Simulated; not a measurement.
**SrZrS3 (Pnma): spin-orbit coupling beyond the local functionals**

Wanted: gaps of SrZrS3 (Pnma) with and without spin-orbit coupling, with cost.

Main program and level: unnamed code; density functionals with and without spin-orbit coupling, plane waves, PAW.

## Step 1: Starting point

It takes space group Pnma (No. 62, orthorhombic). The conventional cell has a = 7.103 Å, b = 9.758 Å, c = 6.731 Å, α = 90.00°, β = 90.00°, γ = 90.00°. Nearest to Sr lie 8 S at 2.96 to 3.38 Å. Zr has 6 S at 2.53 to 2.56 Å nearest. Nearest to S lie 2 Zr at 2.53 Å and 2 Sr at 2.96 to 2.97 Å. Nearest to S lie 2 Zr at 2.54 to 2.56 Å and 3 Sr at 3.00 to 3.38 Å. Farther neighbours and most contacts between anions are not listed.

Geometry: measured lattice cell, ions relaxed with LDA; the structure entry is the Materials Project's. The runs that relaxed it are not among those shown. The default PAW set here is soft_2. Its files were made with PBE.

## Step 2: HSE06, 2×2×2 mesh

This step: DFT, HSE06, plane waves, PAW.

Input file input.yaml:

```yaml
crystal:
  lattice:
    - [7.103, 0.0, 0.0]
    - [0.0, 9.758, 0.0]
    - [0.0, 0.0, 6.731]
  atoms:
    - { symbol: Sr, position: [0.0807734878, 0.25, 0.4749540424] }
    - { symbol: Sr, position: [0.4192265122, 0.75, 0.9749540424] }
    - { symbol: Sr, position: [0.5807734878, 0.25, 0.0250459576] }
    - { symbol: Sr, position: [0.9192265122, 0.75, 0.5250459576] }
    - { symbol: Zr, position: [0.0, 0.0, 0.0] }
    - { symbol: Zr, position: [0.5, 0.0, 0.5] }
    - { symbol: Zr, position: [0.5, 0.5, 0.5] }
    - { symbol: Zr, position: [0.0, 0.5, 0.0] }
    - { symbol: S, position: [0.5196191056, 0.75, 0.4027317532] }
    - { symbol: S, position: [0.9803808944, 0.25, 0.9027317532] }
    - { symbol: S, position: [0.0196191056, 0.75, 0.0972682468] }
    - { symbol: S, position: [0.4803808944, 0.25, 0.5972682468] }
    - { symbol: S, position: [0.3026785416, 0.0502321797, 0.1933251528] }
    - { symbol: S, position: [0.1973214584, 0.9497678203, 0.6933251528] }
    - { symbol: S, position: [0.8026785416, 0.4497678203, 0.3066748472] }
    - { symbol: S, position: [0.6973214584, 0.5502321797, 0.8066748472] }
    - { symbol: S, position: [0.3026785416, 0.4497678203, 0.1933251528] }
    - { symbol: S, position: [0.1973214584, 0.5502321797, 0.6933251528] }
    - { symbol: S, position: [0.8026785416, 0.0502321797, 0.3066748472] }
    - { symbol: S, position: [0.6973214584, 0.9497678203, 0.8066748472] }
kpoints:
  mp_grid: { grid: [2, 2, 2] }
  band_path:
    path:
      - [0.0, 0.0, 0.0]
      - [0.5, 0.0, 0.0]
      - [0.5, 0.5, 0.0]
      - [0.0, 0.5, 0.0]
      - [0.0, 0.0, 0.5]
      - [0.5, 0.0, 0.5]
      - [0.5, 0.5, 0.5]
      - [0.0, 0.5, 0.5]
    npoints: 1
hamiltonian:
  xc: hse06
scf:
  occupations: { method: fixed }
  n_extra_bands: 10
output:
  eigenvalues: true
```

Run with:

```
$ dft run input.yaml --threads 3 --pin off --max-ram 92160MiB --backend cuda --events-out ev --progress --plain --runs-dir out --devices 1 --max-vram 13GiB
```

Numbers of over 12 decimals in the logs are rounded to 6 here.

Output:

```text
scf.n_extra_bands = 10 over 80 filled bands (N_el = 160.0): the run solves 90 bands
GPUs: using 1 of 1 available (devices: 1).
Engine: dft, x86_64-unknown-linux-gnu
Pseudopotentials: kind: paw
Pseudopotential: Sr, paw, valence charge 10, recommended cutoff 420 eV (normal), Sr.paw
Pseudopotential: Zr, paw, valence charge 12, recommended cutoff 420 eV (normal), Zr.paw
Pseudopotential: S, paw, valence charge 6, recommended cutoff 420 eV (normal), S.paw
Functional definition: HSE06
  parameter a = 0.25
  parameter omega = 0.11/bohr
  exchange = pbe_x - a*pbe_x_sr(omega) + a*exact_x_sr(omega)
  correlation = pbe_c
davidson cushion auto → on  (no smearing: the cushion is to keep the highest requested band from converging to the state above it; pin scf.eigensolver.cushion to override)
device memory: the entry about to start is reckoned to put 5.0 GiB on a device that reports 55.5 GiB free (of which the cap on the GPU budget leaves the run 13.0 GiB)
GPU FFT provider: cuFFT
GPU libraries: cuBLAS 13.8.2, cuFFT 12.4.0, cuSOLVER 12.3.4
Crystal: 20 atoms, lattice volume = 466.533 Å³
Basis set: ecut = 420 eV, 9129 PW (Γ)
Bands: 90, of which v1, the nominal top of the filled ones, is band 80 counted from 1 (79 counted from 0)
Symmetry: 8 space group operations
Space group: Pnma (ITA 62), of the structure as read, at distance tolerance 7.8e-5 Å
k-points: 8
Non-local potential: Sr, projectors of the file, l = 0: 3, l = 1: 2, l = 2: 2
Non-local potential: Zr, projectors of the file, l = 0: 3, l = 1: 2, l = 2: 2, l = 3: 2
Non-local potential: S, projectors of the file, l = 0: 2, l = 1: 2, l = 2: 2
PAW form: soft (Blöchl's): semilocal exchange-correlation on the pseudo side does not see the compensation charge
PAW frozen core: Sr, regenerated for the run's functional, and the local potential with it (the file was generated under x = pbe(κ = 0.804, μ = 0.219515), c = pbe(β = 0.066725))
PAW frozen core: Zr, regenerated for the run's functional, and the local potential with it (the file was generated under x = pbe(κ = 0.804, μ = 0.219515), c = pbe(β = 0.066725))
PAW frozen core: S, regenerated for the run's functional, and the local potential with it (the file was generated under x = pbe(κ = 0.804, μ = 0.219515), c = pbe(β = 0.066725))
PAW one-centre angular grid: Sr, 110 points (default); XC on 64 Gauss nodes
PAW one-centre angular grid: Zr, 590 points (default); XC on 64 Gauss nodes
PAW one-centre angular grid: S, 110 points (default); XC on 64 Gauss nodes
Initial density: superposition of atomic densities (neutral atoms: chi_scale 0, normalization atom), corrected by the library's trained network
Initial wavefunctions: pseudopotential atomic-orbital guess
GPU buffer pool allocated for 155520 grid points (all kernels)
[...]
Frozen-core exchange: fock
SCF iter   1: F=—  HF=-41801.045448 eV  |F-HF|=—  |Δ(HF+E_count)|=         —  Δρ=3.91e-5  dr2=1.08e-5  ethr=2.86e-7  ⟨swp⟩=4.0  Hψ=1753  notcnv=0
preconditioner: auto → none  [insulator: Δε(μ)=1.996 eV  Ē_g=10.469 eV  n_scr=98 (ndim 8)  ℏωp=18.8 eV  f_vac=0.002]
iter 2 solved again at ethr=2.00e-10 eV; its pass at ethr=5.56e-9 eV (dr2=3.19e-7 eV) is discarded
SCF iter   2: F=—  HF=-41801.045446 eV  |F-HF|=—  |Δ(HF+E_count)|=   2.13e-6  Δρ=1.35e-5  dr2=9.20e-7  ethr=2.00e-10  ⟨swp⟩=3.1  Hψ=3803  notcnv=0
SCF iter   3: F=—  HF=-41801.045450 eV  |F-HF|=—  |Δ(HF+E_count)|=   3.46e-6  Δρ=4.97e-6  dr2=1.86e-7  ethr=2.00e-10  ⟨swp⟩=6.8  Hψ=2436  notcnv=0  defer=10
SCF iter   4: F=-41801.045450 eV  HF=-41801.045450 eV  |F-HF|=4.95e-9  |Δ(HF+E_count)|=   4.54e-8  Δρ=9.97e-7  dr2=3.97e-8  ethr=9.08e-11  ⟨swp⟩=4.0  Hψ=1998  notcnv=0
SCF 3 converged in 4 iterations: F = -41801.045450 eV  dr2 = 3.97e-8
hybrid outer 2: dexx = +4.813e-6 eV, tail = 1.00e-7 eV, Δε = 1.50e-3 eV (about 5.67e-5 eV left of the loop's levels)
device memory: the entry about to start is reckoned to put 1.9 GiB on a device that reports 51.6 GiB free (of which the cap on the GPU budget leaves the run 13.0 GiB)
NSCF: frozen V_eff on 8 k-points
hybrid SCF converged: 2 outer / 11 inner (+5 warm-up), last move |dexx| = 4.81e-6 eV, tail = 1.00e-7 eV
Stability not checked: this state was not tested for a lower state beside it, because the functional holds exact exchange (a hybrid, or Hartree-Fock), whose exchange loop this test does not read (fock_operator; see scf.lower_state_search)
Free energy (F): -41801.045450 eV
Frozen-core exchange: fock
Harris-Foulkes:  -41801.045450 eV  (|F-HF|=4.95e-9)
Internal energy: -41801.045450 eV  (E = F + TS)
E sigma→0 (E₀):  -41801.045450 eV
Fermi energy:    6.640220 eV
--- Per-component energies (eV) ---
  E_band       = -1201.926633
  E_kinetic    = 3600.532069
  E_local      = -7332.979772  (includes V_loc(G=0)·N_el)
  E_nonlocal   = 1447.651824
  E_hartree    = 2166.745880
  E_xc         = -2018.697206
  E_vxc        = -1981.252376  (∫ρ·V_xc dr)
  E_exx        = -356.514991  (= α·E_x^exact, valence–valence)
  E_paw        = -29962.243226  (= ΣΔE_a)
  E_vpaw       = -556.339897  (= ΣTr[D̂ρ^β])
  E_aug_tail   = 0.000106  (compensation charges beyond the density's cutoff)
  E_ewald      = -9341.355494
  E_core_change = -4.184639  (= ΣΔE_core)
  E_smearing   = -0.000000  (= −TS)
  E_closure    = -0.000000  (closes the sum)
  Σ components = -41801.045450   (vs F -41801.045450, Δ=0.00e0)
--- Band table (eV; the first three rows and the last of 8) ---
  k-point 0: bands = [... 76 lower, 6.3635, 6.5859, 6.5945, 6.6402, 8.6355, 8.6435, 8.8054, 8.9596, ... 6 higher]
  k-point 1: bands = [... 76 lower, 5.9728, 5.9728, 6.2039, 6.2039, 9.6949, 9.6949, 9.7380, 9.7380, ... 6 higher]
  k-point 2: bands = [... 76 lower, 6.3100, 6.3100, 6.3790, 6.3790, 8.8347, 8.8347, 9.5355, 9.5355, ... 6 higher]
  k-point 7: bands = [... 76 lower, 6.1023, 6.1023, 6.1023, 6.1023, 9.6080, 9.6080, 9.6080, 9.6080, ... 6 higher]
```

It took 58 s on 1 × NVIDIA H100 80GB HBM3 (shared by 6 runs) with 3 threads of AMD EPYC 7R13 (Zen 3), shared host; peak memory 1.8 GiB.

Reading the cycles: dr2 is the Hartree energy of the density residual (eV), the measure of convergence; HF is the Harris–Foulkes estimate of the energy, which meets the free energy F at convergence.

Numbers from this step:

- gap: 1.995 eV
- valence top at: Γ
- conduction bottom at: Γ
- least direct gap: 1.995 eV
- exact-exchange fraction: 0.25

The gap is direct, at Γ.

## Step 3: HSE06+SOC, 2×2×2 mesh

Spin-orbit coupling can split or shift the edges; a non-collinear run measures by how much.

This step: DFT, HSE06 with spin-orbit coupling, plane waves, PAW.

Changes to input.yaml since step 2:

```diff
@@ -43,3 +43,6 @@
   occupations: { method: fixed }
-  n_extra_bands: 10
+  n_extra_bands: 20
+magnetization:
+  noncollinear: true
+  spin_orbit: true
 output:
```

Output:

```text
[...]
GPUs: using 1 of 1 available (devices: 1).
[...]
non-collinear run that drives no moment, with spin-orbit: no starting moment large enough to seed its density (crystal.atoms[].spin), no starting occupations that ask for one, no magnetisation constraint and no magnetic field, so the semilocal B_xc is pinned to zero
[...]
GPU FFT provider: cuFFT
GPU libraries: cuBLAS 13.8.2, cuFFT 12.4.0, cuSOLVER 12.3.4
Crystal: 20 atoms, lattice volume = 466.533 Å³
Basis set: ecut = 420 eV, 9129 PW (Γ)
Bands: 180, of which v1, the nominal top of the filled ones, is band 160 counted from 1 (159 counted from 0)
Symmetry: 8 space group operations + 8 with time reversal
[...]
k-points: 8
Projection manifold: j_resolved (fully-relativistic pseudo-atomic orbitals)
[...]
GPU buffer pool allocated for 155520 grid points (all kernels)
[...]
SCF iter   1: F=—  HF=-41779.761934 eV  |F-HF|=—  |Δ(HF+E_count)|=         —  Δρ=2.92e-2  dr2=4.76e0  dr2_m=0.00e0 (ungated)  ethr=1.00e-1  |M|=0.00e0 ∫|m|=0.00e0 μB  |m|>n=0.0e0 m-floor=0.0e0 τ_xc=0.0e0  β_m=0.30  ⟨swp⟩=4.0  Hψ=5455  notcnv=0
[...]
SCF iter   7: F=-41778.911078 eV  HF=-41778.911069 eV  |F-HF|=9.44e-6  |Δ(HF+E_count)|=   7.28e-5  Δρ=1.13e-4  dr2=4.45e-5  dr2_m=0.00e0 (ungated)  ethr=3.38e-7  |M|=0.00e0 ∫|m|=0.00e0 μB  |m|>n=0.0e0 m-floor=0.0e0 τ_xc=0.0e0  ⟨swp⟩=3.0  Hψ=4021  notcnv=0
SCF 1 stopped early in 7 iterations: F = -41778.911078 eV  dr2 = 4.45e-5
[...]
GPU FFT provider: cuFFT
GPU libraries: cuBLAS 13.8.2, cuFFT 12.4.0, cuSOLVER 12.3.4
Projection manifold: j_resolved (fully-relativistic pseudo-atomic orbitals)
[...]
GPU buffer pool allocated for 155520 grid points (all kernels)
[...]
Frozen-core exchange: fock
SCF iter   1: F=—  HF=-41793.365103 eV  |F-HF|=—  |Δ(HF+E_count)|=         —  Δρ=7.03e-3  dr2=6.16e-1  dr2_m=0.00e0 (ungated)  ethr=2.78e-7  |M|=0.00e0 ∫|m|=0.00e0 μB  |m|>n=0.0e0 m-floor=0.0e0 τ_xc=0.0e0  β_m=0.30  ⟨swp⟩=9.0  Hψ=9014  notcnv=0
[...]
SCF iter   6: F=-41793.242217 eV  HF=-41793.242242 eV  |F-HF|=2.51e-5  |Δ(HF+E_count)|=   1.03e-4  Δρ=9.95e-5  dr2=6.67e-5  dr2_m=0.00e0 (ungated)  ethr=2.25e-7  |M|=0.00e0 ∫|m|=0.00e0 μB  |m|>n=0.0e0 m-floor=0.0e0 τ_xc=0.0e0  ⟨swp⟩=2.1  Hψ=3170  notcnv=0
SCF 2 stopped early in 6 iterations: F = -41793.242217 eV  dr2 = 6.67e-5
[...]
hybrid outer 1: dexx = +7.882e-2 eV, tail = 1.68e-4 eV
GPU FFT provider: cuFFT
GPU libraries: cuBLAS 13.8.2, cuFFT 12.4.0, cuSOLVER 12.3.4
Projection manifold: j_resolved (fully-relativistic pseudo-atomic orbitals)
GPU buffer pool allocated for 155520 grid points (all kernels)
[...]
Frozen-core exchange: fock
SCF iter   1: F=—  HF=-41793.241905 eV  |F-HF|=—  |Δ(HF+E_count)|=         —  Δρ=4.58e-5  dr2=8.73e-6  dr2_m=0.00e0 (ungated)  ethr=5.26e-7  |M|=0.00e0 ∫|m|=0.00e0 μB  |m|>n=0.0e0 m-floor=0.0e0 τ_xc=0.0e0  β_m=0.30  ⟨swp⟩=3.6  Hψ=3326  notcnv=0
[...]
SCF iter   4: F=-41793.241910 eV  HF=-41793.241910 eV  |F-HF|=1.34e-8  |Δ(HF+E_count)|=   7.81e-8  Δρ=3.90e-6  dr2=6.59e-8  dr2_m=0.00e0 (ungated)  ethr=2.58e-10  |M|=0.00e0 ∫|m|=0.00e0 μB  |m|>n=0.0e0 m-floor=0.0e0 τ_xc=0.0e0  ⟨swp⟩=2.8  Hψ=3206  notcnv=0
SCF 3 converged in 4 iterations: F = -41793.241910 eV  dr2 = 6.59e-8
[...]
NSCF: frozen V_eff on 8 k-points
[...]
Magnetization: |M| = 0.0000 μB,  M = (+0.0000, +0.0000, +0.0000) μB
Absolute magnetization: 0.0000 μB (∫|m|)
  site 0: m = (+0.0000, +0.0000, +0.0000) μB, |m| = 0.0000 μB  (R = 1.22 Å)
  site 1: m = (+0.0000, +0.0000, +0.0000) μB, |m| = 0.0000 μB  (R = 1.22 Å)
  site 2: m = (+0.0000, +0.0000, +0.0000) μB, |m| = 0.0000 μB  (R = 1.22 Å)
  site 3: m = (+0.0000, +0.0000, +0.0000) μB, |m| = 0.0000 μB  (R = 1.22 Å)
  site 4: m = (+0.0000, +0.0000, +0.0000) μB, |m| = 0.0000 μB  (R = 1.04 Å)
  site 5: m = (+0.0000, +0.0000, +0.0000) μB, |m| = 0.0000 μB  (R = 1.04 Å)
  site 6: m = (+0.0000, +0.0000, +0.0000) μB, |m| = 0.0000 μB  (R = 1.04 Å)
  site 7: m = (+0.0000, +0.0000, +0.0000) μB, |m| = 0.0000 μB  (R = 1.04 Å)
[...]
site 16: m = (+0.0000, +0.0000, +0.0000) μB, |m| = 0.0000 μB  (R = 1.05 Å)
  site 17: m = (+0.0000, +0.0000, +0.0000) μB, |m| = 0.0000 μB  (R = 1.05 Å)
  site 18: m = (+0.0000, +0.0000, +0.0000) μB, |m| = 0.0000 μB  (R = 1.05 Å)
  site 19: m = (+0.0000, +0.0000, +0.0000) μB, |m| = 0.0000 μB  (R = 1.05 Å)
Free energy (F): -41793.241911 eV
Frozen-core exchange: fock
[...]
Internal energy: -41793.241911 eV  (E = F + TS)
E sigma→0 (E₀):  -41793.241911 eV
Fermi energy:    6.674653 eV
[...]
--- Band table (eV; the first three rows and the last of 8) ---
  k-point 0: bands = [... 156 lower, 6.6378, 6.6378, 6.6747, 6.6747, 8.6268, 8.6268, 8.6504, 8.6504, ... 16 higher]
  k-point 1: bands = [... 156 lower, 6.2064, 6.2064, 6.2064, 6.2064, 9.6882, 9.6882, 9.6882, 9.6882, ... 16 higher]
  k-point 2: bands = [... 156 lower, 6.4017, 6.4017, 6.4017, 6.4017, 8.8347, 8.8347, 8.8347, 8.8347, ... 16 higher]
  k-point 7: bands = [... 156 lower, 6.1052, 6.1052, 6.1052, 6.1052, 9.5954, 9.5954, 9.5954, 9.5954, ... 16 higher]
```

The job ended after 4.1 min (1 × NVIDIA H100 80GB HBM3 (shared by 6 runs) with 3 threads; peak memory 3.9 GiB; 8 min of CPU time).

Numbers from this step:

- gap: 1.952 eV
- valence top at: Γ
- conduction bottom at: Γ
- least direct gap: 1.952 eV
- exact-exchange fraction: 0.25

The gap stands −0.04 eV against HSE06.

## Step 4: Together

Times are wall times on 1 × NVIDIA H100 80GB HBM3 (shared by 6 runs) with 3 threads of AMD EPYC 7R13 (Zen 3), shared host, good to a factor of about two.

```csv
level,gap (eV),with coupling (eV),change (eV),time,with coupling
HSE06,2.00,1.95,−0.04,58 s,4.1 min
```

## Step 5: What came out

* HSE06: 2.00 eV
* HSE06+SOC: 1.95 eV

Spin-orbit coupling changes the gap by −0.04 eV and the least direct gap by −0.04 eV.

[Paths, hosts, dates, memory and timing lines, banners, echoed tables and standing remarks are left out of the program output.]

[Logs are printed without paths, hosts, clocks, repeated set-up lines and the standing remarks that a program may print on its own settings, such as how far it seeks lower states.]

[Runs of the session that timed out or met a known fault of the program may be left out.]

[Cells called generated may have been cut or substituted from an entry of the Crystallography Open Database or the Materials Project.]

[Hosts, paths, dates, database ids (printed as entryN), source tags and the programs' standing remarks are cut or masked in the printed files.]
